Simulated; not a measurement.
# From PBE to G0W0: PtSe2 (layers cut from the bulk crystal)

Wanted: the gap of PtSe2 (layers cut from the bulk crystal) with a many-body correction, and the time that it takes.

Method: PBE, then G0W0 on it, plane waves, PAW.

This is a report of a sequence of runs, with most program output left out.

In doubt: masses and optical values from hybrid runs of this build are listed as unsure (in some of the runs), which bears on the screening that GW takes from such a start.

### Step 1. Set-up

The cell holds 6 atoms: 4 Se and 2 Pt. Its edges and angles: a = 3.724 Å, b = 3.724 Å, c = 42.400 Å, α = 90.0°, β = 90.0°, γ = 120.0°. It derives from PtSe2. Regions: layer 1, 3 atoms (2 Se and 1 Pt); layer 2, 3 atoms (2 Se and 1 Pt). Vacuum lies along c.

The start is a generated structure, not a measured one. At the settings of the band run the largest force is still 0.12 eV/Å. Spin-orbit coupling is left out unless a step names it. The default PAW set here is soft_2. Its files were made with PBE. The Coulomb interaction is cut off across the vacuum.

### Step 2. Relaxing the structure

The structure is relaxed first.

This step: DFT, PBE-D3(BJ), plane waves, PAW.

Input file input.yaml:

```yaml
crystal:
  lattice:
    - [3.724, 0.0, 0.0]
    - [-1.862, 3.2250786037, 0.0]
    - [0.0, 0.0, 42.4]
  atoms:
    - { symbol: Se, position: [0.66666667, 0.33333333, 0.410459902] }
    - { symbol: Pt, position: [0.0, 0.0, 0.4403066073] }
    - { symbol: Se, position: [0.33333333, 0.66666667, 0.4701533036] }
    - { symbol: Se, position: [0.66666667, 0.33333333, 0.5298466964] }
    - { symbol: Pt, position: [0.0, 0.0, 0.5596933927] }
    - { symbol: Se, position: [0.33333333, 0.66666667, 0.589540098] }
  periodic: [true, true, false]
kpoints:
  mp_grid: { grid: [6, 6, 1] }
hamiltonian:
  xc: pbe
  dispersion: d3bj
scf:
  occupations: { method: fermi_dirac, width: 0.02 }
relax:
  f_tol: 0.01
  max_steps: 100
  cell: {}
```

The run is started by

```
$ dft run input.yaml --threads 3 --pin off --max-ram 92160MiB --backend cuda --events-out ev --progress --plain --runs-dir out --devices 1 --max-vram 13GiB
```

Elapsed: 14 s, on 1 × NVIDIA H100 80GB HBM3 (shared by 6 runs) with 3 threads of AMD EPYC 7R13 (Zen 3), shared host; peak memory 1.1 GiB; 24 s of CPU time.

Relaxation path:

```csv
step,energy less that of the first step (eV),largest force component (eV/Å),volume (Å³)
1,0.0000,0.6788,509.23
2,-0.0063,0.6486,507.00
3,-0.0697,0.0289,512.33
4,-0.0717,0.0124,512.56
5,-0.0717,0.0011,512.80
6*,-0.0719,0.0012,512.80
```

Relaxation steps marked * repeat the geometry before them on a plane-wave basis chosen anew for their cell, so energy and pressure can jump there.

Forces are held to the 12 operations that the run works with; a distortion that breaks them can't arise in this run.

```csv
cell as run,before,after,change
a (Å),3.724,3.737,+0.4 %
b (Å),3.724,3.737,+0.4 %
```

The atoms that moved most (Å, along periodic axes as changes of fractional coordinates times the final cell, across vacuum about the mean position):

```csv
atom,dx,dy,dz,length
Se3,0.000,0.000,0.118,0.118
Se4,0.000,0.000,-0.118,0.118
Pt5,0.000,0.000,-0.098,0.098
Pt2,0.000,0.000,0.098,0.098
Se6,0.000,0.000,-0.042,0.042
Se1,0.000,0.000,0.042,0.042
```

Final coordinates:

```cif
data_structure
_symmetry_space_group_name_H-M 'P 1'
_symmetry_Int_Tables_number 1
_cell_length_a 3.7370
_cell_length_b 3.7370
_cell_length_c 42.4000
_cell_angle_alpha 90.000
_cell_angle_beta 90.000
_cell_angle_gamma 120.000
_cell_volume 512.80
loop_
_atom_site_label
_atom_site_type_symbol
_atom_site_fract_x
_atom_site_fract_y
_atom_site_fract_z
_atom_site_occupancy
Se1 Se 0.66667 0.33333 0.41144 1
Pt2 Pt 0.00000 0.00000 0.44261 1
Se3 Se 0.33333 0.66667 0.47293 1
Se4 Se 0.66667 0.33333 0.52707 1
Pt5 Pt 0.00000 0.00000 0.55739 1
Se6 Se 0.33333 0.66667 0.58856 1
```

The program's warnings for this run: band table not solved further.

### Step 3. The PBE band structure

Levels along a band path and on the mesh show where this functional puts the band edges.

This step: DFT, PBE, plane waves, PAW.

The cell differs from the one that the last finished run ended in (c 42.400 → 38.200 Å).

Input file input.yaml:

```yaml
crystal:
  lattice:
    - [3.7370364377, 0.0, 0.0]
    - [-1.8685182188, 3.2363684899, 0.0]
    - [0.0, 0.0, 38.2]
  atoms:
    - { symbol: Se, position: [0.6666666667, 0.3333333333, 0.4017085392] }
    - { symbol: Pt, position: [0.0, 0.0, 0.4363005368] }
    - { symbol: Se, position: [0.3333333333, 0.6666666667, 0.4699591123] }
    - { symbol: Se, position: [0.6666666667, 0.3333333333, 0.5300408877] }
    - { symbol: Pt, position: [0.0, 0.0, 0.5636994632] }
    - { symbol: Se, position: [0.3333333333, 0.6666666667, 0.5982914608] }
  periodic: [true, true, false]
kpoints:
  mp_grid: { grid: [6, 6, 1] }
  band_path:
    path:
      - [0, 0, 0]
      - [0.5, 0, 0]
      - [0.3333333333333, 0.3333333333333, 0]
      - [0, 0, 0]
    npoints: 10
hamiltonian:
  xc: pbe
scf:
  occupations: { method: fermi_dirac, width: 0.02 }
  n_extra_bands: 6
output:
  eigenvalues: true
  forces: true
  stress: true
  write_density: true
  write_potential: true
  elf: true
  volumetric_format: npy
```

Run time: 6.5 s. Hardware: 1 × NVIDIA H100 80GB HBM3 (shared by 6 runs) with 3 threads; peak memory 1.1 GiB.

This step gave:

```yaml
filled_bands: 50
gap: 0.2183 eV
valence_top_at: k = (0.100, 0.000, 0.000)
conduction_bottom_at: k = (0.250, 0.000, 0.000)
least_direct_gap: 0.7882 eV
cell_height: 38.2 Å
thickness_between_outer_atoms: 7.509 Å
ionisation_potential_top_face: 4.778 eV
electron_affinity_top_face: 4.559 eV
```

Over mesh and path the gap is 0.218 eV, from k = (0.100, 0.000, 0.000) to k = (0.250, 0.000, 0.000). The least direct gap found is 0.788 eV, at k = (0.100, 0.100, 0.000). The program's warnings for this run: xc potential rough in thin density.

Electronic bands along the path, in eV, zero at the top of the highest nominally filled band:

```csv
point,band 47,band 48,band 49,band 50,band 51,band 52,band 53,band 54
Γ,-1.30,-0.94,-0.94,-0.26,1.61,1.61,2.19,2.19
halfway,-1.66,-1.35,-1.23,-0.76,0.22,1.14,1.38,1.91
M,-2.92,-2.77,-2.64,-1.68,1.05,1.24,1.65,2.13
halfway,-2.59,-2.27,-1.95,-1.55,0.73,0.92,1.23,1.89
K,-2.23,-2.23,-1.77,-1.77,0.40,0.40,1.62,1.62
halfway,-1.61,-1.47,-1.42,-0.74,0.54,0.87,0.90,1.82
Γ,-1.30,-0.94,-0.94,-0.26,1.61,1.61,2.19,2.19
```

ELF in the ca plane at fractional y = 0.000, with atoms of Pt within 0.2 Å of it. It is the smooth field of the valence electrons, not physical close to the nuclei.

Ten even steps from '0' (0.00) to '9' (0.68), each cell a mean:
```
00000000000000000002358998642000134799974310
00000000000000000012345786442100134468744321
00000000000000002356654444565311455444446654
00000000000000024788875334787523688643368888
00000000000000136899985224788634788632368999
00000000000000135899985324788523788632368999
00000000000000013567764334676412577543457776
00000000000000000134444664443101244456544432
00000000000000000012347997532000134689864310
00000000000000000002469999742000135899985310
```
Columns run along c (16.0 Å, from fractional 0.21 to 0.63 of the cell), rows up along a (3.7 Å). Atoms in or near the plane, at fractional coordinates: Pt at (0.44, 0.00), Pt at (0.56, 0.00).

Electrostatic potential energy in the ca plane at fractional y = 0.000, with atoms of Pt within 0.2 Å of it. With pseudopotentials it is smooth inside the atoms' cores, unlike the true potential.

Ten even steps from '0' (-72 eV) to '9' (0 eV), each cell a mean:
```
99999999999999999999972001699999998400048999
99999999999999999999985225899999999732379999
99999999999999999999998778999999999887889999
99999999999999999999999999999999999999999999
99999999999999999998889999888999988999998899
99999999999999999999899999988999988999998899
99999999999999999999999889999999999988899999
99999999999999999999997557899999999865689999
99999999999999999999983002799999998510158999
99999999999999999999971000599999998300038999
```
Columns run along c (16.0 Å, from fractional 0.21 to 0.63 of the cell; values clipped at the 3rd and 97th percentile), rows up along a (3.7 Å). Atoms in or near the plane, at fractional coordinates: Pt at (0.44, 0.00), Pt at (0.56, 0.00).

### Step 4. The quasiparticle correction

G0W0 replaces the xc potential by a self-energy built once from the orbitals of the start. Levels are corrected in the window of bands that the input names, at points of the mesh.

This step: G0W0 on PBE, plane waves, PAW.

input.yaml, the sections that differ from step 3:

```yaml
kpoints:
  mp_grid: { grid: [6, 6, 1] }
scf:
  occupations: { method: fixed }
  convergence: { dr2_threshold: 1.0e-10 }
gw:
  n_empty_bands: 614
  ecut_chi: 70.0
  qp_bands: [v2, c2]
  qp_kpoints: band_edges
  screening: { model: contour_deformation }
# crystal, hamiltonian: as in step 3
# output: removed
```

Elapsed: 54 s, on 1 × NVIDIA H100 80GB HBM3 (shared by 6 runs) with 3 threads; peak memory 2.5 GiB; 93 s of CPU time.

This step gave:

```
bands summed                                    : 664
plane waves in the screening matrix             : 671
q-points in the mesh                            : 36
G0W0 gap over the corrected points              : 1.215 eV
k of the valence top                            : 0, 0, 0
k of the conduction bottom                      : 0.3333, 0.3333, 0
starting gap on the mesh                        : 0.6607 eV
Z at the valence top                            : 0.7265
Z at the conduction bottom                      : 0.7194
least direct G0W0 gap over the corrected points : 1.664 eV
```

Over 6 of 7 irreducible mesh points the G0W0 gap is 1.215 eV, from k = Γ to k = (0.333, 0.333, 0.000). The PBE gap of this run on the mesh is 0.661 eV. The two states that bound the G0W0 gap lie that far apart at the start, so the correction of the gap is 1.215 − 0.661 = +0.554 eV. The start of this run differs from the step before in occupations. The program's warnings for this run: eigensolver not converged.

Labels follow the order of the start: v1 is the top filled band, c1 the lowest empty one; levels that stay degenerate share a row, the window can cut a multiplet, doubted levels are not marked in this list, bands outside the window were not corrected, and the list may be a part of the corrected levels. The levels before and after the correction (eV, zero at the valence-band top of each column):

```csv
,conduction bottom,valence top
Kohn-Sham,0.66,0.00
G0W0,1.22,0.00
```

```csv
,level,occupation,energy (eV)
Kohn-Sham,Γ v2,2,-0.683
Kohn-Sham,Γ v1,2,0.000
Kohn-Sham,Γ c1-c2,0,1.870
Kohn-Sham,(0.333 0.333 0) v2-v1,2,-1.506
Kohn-Sham,(0.333 0.333 0) c1-c2,0,0.661
G0W0,Γ v2,2,-0.750
G0W0,Γ v1,2,0.000
G0W0,Γ c1-c2,0,2.424
G0W0,(0.333 0.333 0) v2-v1,2,-1.569
G0W0,(0.333 0.333 0) c1-c2,0,1.215
```

The parts of the quasiparticle energy for the two states that bound the G0W0 gap, in eV on the run's own scale (QP = start + Σx + Σc − Vxc, with Σc at the quasiparticle energy):

```csv
edge,k,band,start,Σx,Σc,Vxc,Z,QP
valence top,Γ,50,−5.037,−16.326,0.542,−15.670,0.727,−5.151
conduction bottom,"(0.333, 0.333, 0.000)",51,−4.376,−17.037,−2.675,−20.153,0.719,−3.936
```

### Step 5. Spin-orbit coupling

This run has two-component orbitals with spin-orbit coupling.

This step: DFT, PBE with spin-orbit coupling, plane waves, PAW.

input.yaml, the sections that differ from step 4:

```yaml
kpoints:
  mp_grid: { grid: [6, 6, 1] }
  band_path:
    path:
      - [0.0, 0.0, 0.0]
      - [0.5, 0.0, 0.0]
      - [0.3333333333, 0.3333333333, 0.0]
      - [0.1, 0.0, 0.0]
      - [0.25, 0.0, 0.0]
      - [0.1, 0.1, 0.0]
    npoints: 1
scf:
  occupations: { method: fermi_dirac, width: 0.02 }
  n_extra_bands: 12
magnetization:
  noncollinear: true
  spin_orbit: true
output:
  eigenvalues: true
  forces: true
  stress: true
# crystal, hamiltonian: as in step 4
# gw: removed
```

It took 11 s on 1 × NVIDIA H100 80GB HBM3 (shared by 6 runs) with 3 threads; peak memory 1.3 GiB; 14 s of CPU time.

Numbers from this step:

```
gap                             : 0.2302 eV
valence top at                  : k = (0.100, 0.000, 0.000)
conduction bottom at            : k = (0.250, 0.000, 0.000)
least direct gap                : 0.7760 eV
cell height                     : 38.2 Å
thickness between outer atoms   : 7.509 Å
ionisation potential (top face) : 4.756 eV
electron affinity (top face)    : 4.526 eV
```

Over mesh and listed points the gap is 0.230 eV, from k = (0.100, 0.000, 0.000) to k = (0.250, 0.000, 0.000). The least direct gap found is 0.776 eV, at k = (0.100, 0.100, 0.000). PBE+SOC against PBE: 0.230 − 0.218 = +0.012 eV, with the same mesh, set of files (read in its fully relativistic form for the spin-orbit run) and cutoff, and both edges at the same k points. The spin-orbit run sees mesh and listed points alone, so its gap is an upper bound: the coupling can move an edge off these points, and the change over the zone, its sign included where it is small, is not known.

### Step 6. Side by side

Each gap is the least one over the points named; times are wall times on shared hosts, not benchmarks. A G0W0 time includes the run's own self-consistent start. Runs with listed points see these and the mesh alone, so an edge that moves elsewhere is missed. Rows marked * are further runs, not shown as steps, whose inputs differ from the G0W0 step on the same start in the columns given; solver thresholds can differ too.

```csv
level,mesh,"files, cutoff","bands summed, screening",points,gap (eV),valence top,conduction bottom,least direct gap (eV),time
PBE,6×6×1,"soft_2 PAW, 420 eV",-,mesh and path,0.218,"(0.100, 0.000, 0.000)","(0.250, 0.000, 0.000)",0.788,6.5 s
PBE+SOC,6×6×1,"soft_2 PAW, 420 eV",-,mesh and listed points,0.230,"(0.100, 0.000, 0.000)","(0.250, 0.000, 0.000)",0.776,11 s
G0W0@PBE*,6×6×1,"soft_2 PAW, 420 eV","295, 38 eV",6 of 7 irreducible mesh points,1.172,Γ,"(0.333, 0.333, 0.000)",1.634,29 s
G0W0@PBE,6×6×1,"soft_2 PAW, 420 eV","664, 70 eV",6 of 7 irreducible mesh points,1.215,Γ,"(0.333, 0.333, 0.000)",1.664,54 s
```

### Step 7. What came out

```yaml
pbe_gap_over_mesh_and_path: 0.218 eV, from k = (0.100, 0.000, 0.000) to k = (0.250, 0.000, 0.000)
g0w0_pbe_gap_over_6_of_7_irreducible_mesh_points: 1.215 eV, from k = Γ to k = (0.333, 0.333, 0.000)
pbe_soc_gap_over_mesh_and_listed_points: 0.230 eV
gw_settings: 6×6×1 mesh, 614 empty bands, screening to 70 eV
known_limits: finite bands, screening cutoff and k mesh; no spin-orbit coupling in G0W0; no spin polarisation; screening cutoff under 40 eV in some runs
```

What this shows: Over 6 of 7 irreducible mesh points the G0W0 gap is 1.215 eV, from k = Γ to k = (0.333, 0.333, 0.000). The PBE gap of this run on the mesh is 0.661 eV. The two states that bound the G0W0 gap lie that far apart at the start, so the correction of the gap is 1.215 − 0.661 = +0.554 eV. The valence state moves by −5.151 − (−5.037) = −0.114 eV and the conduction state by −3.936 − (−4.376) = +0.440 eV, on the run's own scale; with 295 bands the edge states move by +0.188 and +0.699 eV, so the split between the edges depends on the bands and cutoff. Over mesh and path, PBE puts the valence top at k = (0.100, 0.000, 0.000) and conduction bottom at k = (0.250, 0.000, 0.000), where no G0W0 correction was computed. The G0W0 gap over the whole zone is therefore not known from this run; at its settings it can only be equal to or under the 1.215 eV found, and no correction is carried over from another point. For the start itself the gap is 0.218 eV over mesh and path and 0.661 eV on the mesh of the G0W0 run, in runs that differ in occupations. From 295 bands and 38 eV to 664 bands and 70 eV the gap moves by 1.215 − 1.172 = +0.043 eV; bands and screening cutoff rise together, so their parts are not told apart. Two runs can't test a law of convergence, so the limit is not known. G0W0 on other starts in this series, not shown as steps and not all at these settings: 1.444 eV on HSE06 (6×6×1, soft_2 PAW, 335 bands, 42 eV). PBE+SOC against PBE: 0.230 − 0.218 = +0.012 eV, with the same mesh, set of files (read in its fully relativistic form for the spin-orbit run) and cutoff, and both edges at the same k points. The spin-orbit run sees mesh and listed points alone, so its gap is an upper bound: the coupling can move an edge off these points, and the change over the zone, its sign included where it is small, is not known. What spin-orbit coupling does to the G0W0 levels was not computed, so no sum with the G0W0 gap is formed. For the G0W0 step: the program's warnings for this run: eigensolver not converged. The G0W0 runs are scalar-relativistic. The runs have no spin polarisation, and the cell holds Pt; whether a magnetic state lies lower is not shown here. Where d states form a band edge, one-shot GW is known to depend on its start; the orbital character of the edges was not analysed here. No pair of G0W0 runs that differ in the mesh alone is shown (6×6×1 is a supercell whose nearest images lie 22 Å apart), so the error from the mesh is not known here. G0W0 is shown with one set of atomic data (soft_2 PAW), so the error from the files is not known here. A screening cutoff under 40 eV is crude: G0W0@PBE with 295 bands at 38 eV.

[Paths, hosts, dates, memory and timing lines, banners, echoed tables and standing remarks are left out of the program output.]

[Logs are printed without paths, hosts, clocks, repeated set-up lines and the standing remarks that a program may print on its own settings, such as how far it seeks lower states.]

[Runs of the session that timed out or met a known fault of the program may be left out.]

[Cells called generated may have been cut or substituted from an entry of the Crystallography Open Database or the Materials Project.]

[Hosts, paths, dates, database ids (printed as entryN), source tags and the programs' standing remarks are cut or masked in the printed files.]
